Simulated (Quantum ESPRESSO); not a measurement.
# Monolayer T-TaSe2: surface electronic structure, part 2 of 7

How far below the vacuum do the levels of monolayer T-TaSe2 lie, and where along the normal do they sit? The plain 1×1 cell leaves out the charge-density wave that the real sheet forms. Spin–orbit coupling is left out of the bands unless a step names it.

Quantum ESPRESSO 7.5; DFT, PBEsol, plane waves, ultrasoft GBRV pseudopotentials, scalar-relativistic.

So far. Step 2 (The crystal that the slab is cut from): The run ends at a pressure of -3.54 GPa, with forces up to 0.17 eV/Å.

### Step 3. Relaxing the atoms

System of this step: TaSe2. The cell holds 3 atoms: 2 Se and 1 Ta. Cell: a = 3.493 Å, b = 3.493 Å, c = 18.270 Å, α = 90.0°, β = 90.0°, γ = 120.0°. It derives from TaSe2. How the cell was made: sheets cut from a layered crystal; 1 sheet. Regions: L1, 1 atom (1 Se); L2, 1 atom (1 Ta); L3, 1 atom (1 Se). Vacuum lies along c.

Levels and vacuum steps follow bond lengths, so the atoms are relaxed first. A dispersion term is on.

The input, relax.in:

```
&control
  calculation = 'relax'
  prefix = 'pes'
  outdir = './tmp'
  pseudo_dir = './pp'
  tprnfor = .true.
  nstep = 45
  forc_conv_thr = 0.00117
/
&system
  ibrav = 0
  nat = 3
  ntyp = 2
  ecutwfc = 40.0
  ecutrho = 200.0
  occupations = 'smearing'
  nbnd = 21
  smearing = 'fd'
  degauss = 0.00367
  nspin = 2
  starting_magnetization(2) = -0.046
  vdw_corr = 'dft-d3'
  dftd3_version = 4
/
&electrons
  conv_thr = 3e-09
  mixing_beta = 0.3
  electron_maxstep = 120
  mixing_mode = 'local-TF'
/
&ions
/
ATOMIC_SPECIES
Se 78.9710 se_pbesol_v1.uspp.F.UPF
Ta 180.9479 ta_pbesol_v1.uspp.F.UPF
CELL_PARAMETERS angstrom
 3.492970896 0.000000000 0.000000000
 -1.746485448 3.025001530 0.000000000
 0.000000000 0.000000000 18.269615059
ATOMIC_POSITIONS crystal
Se 0.666666667 0.333333333 0.589482319
Ta 0.000000000 0.000000000 0.500010014
Se 0.333333333 0.666666667 0.410517681
K_POINTS automatic
12 12 1 0 0 0
```

Launch:

```bash
$ OMP_NUM_THREADS=1 mpirun -n 8 pw.x -nk 8 -in relax.in > relax.out
```

The log of the run:

```text
[banner, memory and clock lines left out]
Program PWSCF v.7.5 starts

          URL

     Message from routine setup:
     using ibrav=0 with symmetry is DISCOURAGED, use correct ibrav instead

     G-vector sticks info

     bravais-lattice index     =            0
     lattice parameter (alat)  =       6.6008  a.u.
     unit-cell volume          =    1302.7065 (a.u.)^3
     number of atoms/cell      =            3
     number of atomic types    =            2
     number of electrons       =        25.00
     number of Kohn-Sham states=           21
     kinetic-energy cutoff     =      40.0000  Ry
     charge density cutoff     =     200.0000  Ry
     scf convergence threshold =      3.0E-09
     mixing beta               =       0.3000
     number of iterations used =            8  local-TF  mixing
     energy convergence thresh.=      1.0E-04
     force convergence thresh. =      1.2E-03
     Exchange-correlation= SLA  PW   PSX  PSC
                           (   1   4  10   8   0   0   0)
     nstep                     =           45

     celldm(1)=   6.600758  celldm(2)=   0.000000  celldm(3)=   0.000000
     celldm(4)=   0.000000  celldm(5)=   0.000000  celldm(6)=   0.000000

     crystal axes: (cart. coord. in units of alat)
               a(1) = (   1.000000   0.000000   0.000000 )
               a(2) = (  -0.500000   0.866025   0.000000 )
               a(3) = (   0.000000   0.000000   5.230394 )

     reciprocal axes: (cart. coord. in units 2 pi/alat)
               b(1) = (  1.000000  0.577350 -0.000000 )
               b(2) = (  0.000000  1.154701  0.000000 )
               b(3) = (  0.000000 -0.000000  0.191190 )

     PseudoPot. # 1 for Se read from file:
     ./pp/se_pbesol_v1.uspp.F.UPF
     Pseudo is Ultrasoft + core correction, Zval =  6.0
     Generated by new atomic code, or converted to UPF format
     Using radial grid of  877 points,  6 beta functions with:
                l(1) =   0
                l(2) =   0
                l(3) =   1
                l(4) =   1
                l(5) =   2
                l(6) =   2
     Q(r) pseudized with  8 coefficients,  rinner =    1.300   1.300   1.300
                                                       1.300   1.300

     PseudoPot. # 2 for Ta read from file:
     ./pp/ta_pbesol_v1.uspp.F.UPF
     Pseudo is Ultrasoft + core correction, Zval = 13.0
     Generated by new atomic code, or converted to UPF format
     Using radial grid of  921 points,  7 beta functions with:
                l(1) =   0
                l(2) =   0
                l(3) =   1
                l(4) =   1
                l(5) =   2
                l(6) =   2
                l(7) =   3
     Q(r) pseudized with  6 coefficients,  rinner =    1.300   1.300   1.300
                                                       1.300   1.300   1.300
                                                       1.300

     atomic species   valence    mass     pseudopotential
     Se                6.00    78.97100     Se( 1.00)
     Ta               13.00   180.94790     Ta( 1.00)

     Starting magnetic structure
     atomic species   magnetization
     Se              0.000
     Ta             -0.046

      6 Sym. Ops. (no inversion) found

   Cartesian axes

     site n.     atom                  positions (alat units)
         1        Se     tau(   1) = (   0.5000000   0.2886751   3.0832250  )
         2        Ta     tau(   2) = (   0.0000000   0.0000000   2.6152495  )
         3        Se     tau(   3) = (  -0.0000000   0.5773503   2.1471693  )

     DFT-D3 Dispersion Correction (3-body terms):
       Reference C6 values for interpolation:

         atom   Coordination number   C6
         Se         0.000           427.35
         Se         0.990           427.57
         Se         1.981           421.05
         Ta         0.000          2327.65
         Ta         1.946          1319.50
         Ta         2.899           917.54

       Values used:

         atom   Coordination number  R0_AB[au]  C6      C8
         Se         3.492            3.332    421.05  29958.36
         Ta         8.989            3.872    917.54 163439.10
         Se         3.491            3.332    421.05  29958.36

         Molecular C6 ( Ry / a.u.^6 ) =      5075.13

     number of k points=    19  Fermi-Dirac smearing, width (Ry)=  0.0037
                       cart. coord. in units 2pi/alat
        k(    1) = (   0.0000000   0.0000000   0.0000000), wk =   0.0069444
        k(    2) = (   0.0000000   0.0962250   0.0000000), wk =   0.0416667
        k(    3) = (   0.0000000   0.1924501   0.0000000), wk =   0.0416667
        k(    4) = (   0.0000000   0.2886751   0.0000000), wk =   0.0416667
        k(    5) = (   0.0000000   0.3849002   0.0000000), wk =   0.0416667
        k(    6) = (   0.0000000   0.4811252   0.0000000), wk =   0.0416667
        k(    7) = (   0.0000000  -0.5773503   0.0000000), wk =   0.0208333
        k(    8) = (   0.0833333   0.1443376   0.0000000), wk =   0.0416667
        k(    9) = (   0.0833333   0.2405626   0.0000000), wk =   0.0833333
        k(   10) = (   0.0833333   0.3367877   0.0000000), wk =   0.0833333
        k(   11) = (   0.0833333   0.4330127   0.0000000), wk =   0.0833333
        k(   12) = (   0.0833333   0.5292377   0.0000000), wk =   0.0833333
        k(   13) = (   0.1666667   0.2886751   0.0000000), wk =   0.0416667
        k(   14) = (   0.1666667   0.3849002   0.0000000), wk =   0.0833333
        k(   15) = (   0.1666667   0.4811252   0.0000000), wk =   0.0833333
        k(   16) = (   0.1666667   0.5773503   0.0000000), wk =   0.0416667
        k(   17) = (   0.2500000   0.4330127   0.0000000), wk =   0.0416667
        k(   18) = (   0.2500000   0.5292377   0.0000000), wk =   0.0833333
        k(   19) = (   0.3333333   0.5773503   0.0000000), wk =   0.0138889

     Dense  grid:    62273 G-vectors     FFT dimensions: (  30,  30, 160)

     Smooth grid:    44485 G-vectors     FFT dimensions: (  27,  27, 144)

     Generating pointlists ...
     new r_m :   0.3066 (alat units)  2.0236 (a.u.) for type    1
     new r_m :   0.3066 (alat units)  2.0236 (a.u.) for type    2

     Initial potential from superposition of free atoms

     starting charge      24.9989, renormalised to      25.0000

     negative rho (up, down):  4.436E-02 4.866E-02
     Starting wfcs are   21 randomized atomic wfcs

     per-process dynamical memory:    69.2 Mb

     Self-consistent Calculation

     iteration #  1     ecut=    40.00 Ry     beta= 0.30
     Davidson diagonalization with overlap
[...]
Se               0.3333333330        0.6666666670        0.4111383052
End final coordinates

     XML data file

     lsda relaxation :  a final configuration with zero
                        absolute magnetization has been found

     the program is checking if it is really the minimum energy structure
     by performing a new scf iteration without any "electronic" history

     Initial potential from superposition of free atoms

     starting charge      24.9989, renormalised to      25.0000

[...]
per-process dynamical memory:   103.0 Mb

     Self-consistent Calculation

[...]
total energy              =    -228.58811335 Ry
[...]
iteration # 10     ecut=    40.00 Ry     beta= 0.30
     Davidson diagonalization with overlap
     ethr =  4.01E-07,  avg # of iterations =  6.1

[...]
total energy              =    -228.58812942 Ry
     estimated scf accuracy    <       0.00000401 Ry

     total magnetization       =     0.00 Bohr mag/cell
     absolute magnetization    =     0.00 Bohr mag/cell

     iteration # 11     ecut=    40.00 Ry     beta= 0.30
     Davidson diagonalization with overlap
     ethr =  1.60E-08,  avg # of iterations =  4.3

     negative rho (up, down):  4.852E-02 4.852E-02

     total energy              =    -228.58813025 Ry
     estimated scf accuracy    <       0.00000041 Ry

     total magnetization       =    -0.00 Bohr mag/cell
     absolute magnetization    =     0.00 Bohr mag/cell

     iteration # 12     ecut=    40.00 Ry     beta= 0.30
     Davidson diagonalization with overlap
     ethr =  1.63E-09,  avg # of iterations =  2.0

     negative rho (up, down):  4.852E-02 4.852E-02

     total energy              =    -228.58813035 Ry
     estimated scf accuracy    <       0.00000002 Ry

     total magnetization       =     0.00 Bohr mag/cell
     absolute magnetization    =     0.00 Bohr mag/cell

     iteration # 13     ecut=    40.00 Ry     beta= 0.30
     Davidson diagonalization with overlap
     ethr =  6.36E-11,  avg # of iterations =  4.5

     negative rho (up, down):  4.852E-02 4.852E-02

     total energy              =    -228.58813038 Ry
     estimated scf accuracy    <          6.8E-09 Ry

     total magnetization       =     0.00 Bohr mag/cell
     absolute magnetization    =     0.00 Bohr mag/cell

     iteration # 14     ecut=    40.00 Ry     beta= 0.30
     Davidson diagonalization with overlap
     ethr =  2.73E-11,  avg # of iterations =  2.0

     negative rho (up, down):  4.852E-02 4.852E-02

     total energy              =    -228.58813039 Ry
     estimated scf accuracy    <          2.0E-10 Ry

     total magnetization       =     0.00 Bohr mag/cell
     absolute magnetization    =     0.00 Bohr mag/cell

     iteration # 15     ecut=    40.00 Ry     beta= 0.30
     Davidson diagonalization with overlap
     ethr =  8.13E-13,  avg # of iterations =  4.2

     negative rho (up, down):  4.852E-02 4.852E-02

     total energy              =    -228.58813039 Ry
     estimated scf accuracy    <          1.5E-10 Ry

     total magnetization       =     0.00 Bohr mag/cell
     absolute magnetization    =     0.00 Bohr mag/cell

     iteration # 16     ecut=    40.00 Ry     beta= 0.30
     Davidson diagonalization with overlap
     ethr =  6.00E-13,  avg # of iterations =  1.6

     negative rho (up, down):  4.852E-02 4.852E-02

     total energy              =    -228.58813039 Ry
     estimated scf accuracy    <          4.7E-11 Ry

     total magnetization       =     0.00 Bohr mag/cell
     absolute magnetization    =     0.00 Bohr mag/cell

     iteration # 17     ecut=    40.00 Ry     beta= 0.30
     Davidson diagonalization with overlap
     ethr =  1.88E-13,  avg # of iterations =  2.1

     negative rho (up, down):  4.852E-02 4.852E-02

     Magnetic moment per site  (integrated on atomic sphere of radius R)
     atom   1 (R=0.307)  charge=  4.0454  magn= -0.0000
     atom   2 (R=0.307)  charge=  9.9080  magn=  0.0000
     atom   3 (R=0.307)  charge=  4.0454  magn= -0.0000

     End of self-consistent calculation

 ------ SPIN UP ------------

[...]
k = 0.0000-0.5774 0.0000 (  5538 PWs)   bands (ev):

[...]
------ SPIN DOWN ----------

[...]
k = 0.0000-0.5774 0.0000 (  5538 PWs)   bands (ev):

[...]
k = 0.0833 0.5292 0.0000 (  5545 PWs)   bands (ev):

[...]
4.6386   5.3759   5.8361   7.5369   7.7123

          k = 0.1667 0.2887 0.0000 (  5557 PWs)   bands (ev):

[...]
4.2015   5.7040   6.2035   6.6415   7.0883

          k = 0.1667 0.3849 0.0000 (  5565 PWs)   bands (ev):

[...]
4.8129   6.3046   6.4851   6.8750   7.2253

          k = 0.1667 0.4811 0.0000 (  5565 PWs)   bands (ev):

[...]
5.0350   5.9177   6.4798   7.3047   7.7719

          k = 0.1667 0.5774 0.0000 (  5554 PWs)   bands (ev):

   -68.5185 -35.1261 -35.0299 -34.8928 -12.8312 -12.5149  -5.7920  -4.5099
    -3.5795  -3.2694  -2.9622  -2.4235   0.4329   2.2698   2.4793   3.8175
     4.7447   6.0894   6.1879   7.9335   8.2501

          k = 0.2500 0.4330 0.0000 (  5571 PWs)   bands (ev):

   -68.5189 -35.1069 -35.0365 -34.8950 -12.7629 -12.7503  -5.2175  -4.6176
    -3.5932  -3.3260  -3.3071  -2.3521   1.0890   1.3318   2.6587   3.3909
     5.1522   6.2887   6.9861   7.0278   7.6383

          k = 0.2500 0.5292 0.0000 (  5564 PWs)   bands (ev):

   -68.5183 -35.1083 -35.0555 -34.8916 -12.7018 -12.5702  -5.3531  -4.6039
    -4.0209  -3.2883  -3.1418  -2.6686   1.0575   1.7886   2.3338   3.7168
     4.8592   6.1167   7.0466   7.6617   8.5384

          k = 0.3333 0.5774 0.0000 (  5550 PWs)   bands (ev):

   -68.5181 -35.0857 -35.0857 -34.8902 -12.5931 -12.5930  -4.9682  -4.6434
    -4.6432  -3.0496  -3.0496  -3.0369   1.5220   1.7947   1.7947   4.2945
     4.2945   5.9980   7.8978   7.8979   8.3340

     the Fermi energy is     0.3035 ev

!    total energy              =    -228.58813039 Ry
     estimated scf accuracy    <          2.1E-12 Ry
     smearing contrib. (-TS)   =      -0.00089352 Ry
     internal energy E=F+TS    =    -228.58723687 Ry

     The total energy is F=E-TS. E is the sum of the following terms:
     one-electron contribution =    -725.94533335 Ry
     hartree contribution      =     363.48437464 Ry
     xc contribution           =    -100.83878203 Ry
     ewald contribution        =     234.76937141 Ry
     DFT-D3 Dispersion         =      -0.05686753 Ry

     total magnetization       =     0.00 Bohr mag/cell
     absolute magnetization    =     0.00 Bohr mag/cell

     convergence has been achieved in  17 iterations

     negative rho (up, down):  4.852E-02 4.852E-02

     Forces acting on atoms (cartesian axes, Ry/au):

     atom    1 type  1   force =     0.00000000    0.00000000    0.00000285
     atom    2 type  2   force =     0.00000000   -0.00000000    0.00002344
     atom    3 type  1   force =     0.00000000   -0.00000000   -0.00002629

     Total force =     0.000035     Total SCF correction =     0.000003
     Energy error            =      2.1E-05 Ry
     Gradient error          =      2.6E-05 Ry/Bohr

     bfgs converged in   4 scf cycles and   3 bfgs steps
     (criteria: energy <  1.0E-04 Ry, force <  1.2E-03 Ry/Bohr)

     End of BFGS Geometry Optimization

     Final energy             =    -228.5881303870 Ry

     File ./tmp/pes.bfgs deleted, as requested
Begin final coordinates

ATOMIC_POSITIONS (crystal)
Se               0.6666666670        0.3333333330        0.5888693792
Ta               0.0000000000        0.0000000000        0.5000023296
Se               0.3333333330        0.6666666670        0.4111383052
End final coordinates

     XML data file, charge density, pseudopotentials, collected wavefunctions

                                        0.00s GPU  (    1234 calls)
```

Wall time 85 s (8 MPI ranks of Arm Neoverse V2, shared host).

Step by step:

```
step  energy less that of the first step (eV)  largest force (eV/Å)
   1                                   0.0000                0.1581
   2                                  -0.0009                0.1126
   3                                  -0.0015                0.0625
   4                                  -0.0018                0.0007
   5                                  -0.0018                0.0007
```

The atoms that moved most (Å):

```
atom     dx     dy      dz  length
 Se3  0.000  0.000   0.011   0.011
 Se1  0.000  0.000  -0.011   0.011
```

Final coordinates:

```xyz
3
Lattice="3.4930 0.0000 0.0000 -1.7465 3.0250 0.0000 0.0000 0.0000 18.2696" Properties=species:S:1:pos:R:3
Se    1.7465    1.0083   10.7584
Ta    0.0000    0.0000    9.1348
Se    0.0000    2.0167    7.5113
```

This step gave:

* free energy: -3110.1000 eV
* Fermi energy: 0.3035 eV

The relaxation ends 0.6 meV an atom lower, with a largest force of 6.8e-4 eV/Å.

(Part 2 of 7 ends here.)

[Logs are printed without paths, hosts, clocks, repeated set-up lines and the standing remarks that a program may print on its own settings, such as how far it seeks lower states.]

[Hosts, paths, dates, database ids (printed as entryN), source tags and the programs' standing remarks are cut or masked in the printed files.]

[Maps of the electrostatic potential energy from the unnamed code leave out the sawtooth potential of an applied field or a dipole correction, so their vacuum need not be flat; work functions include it.]
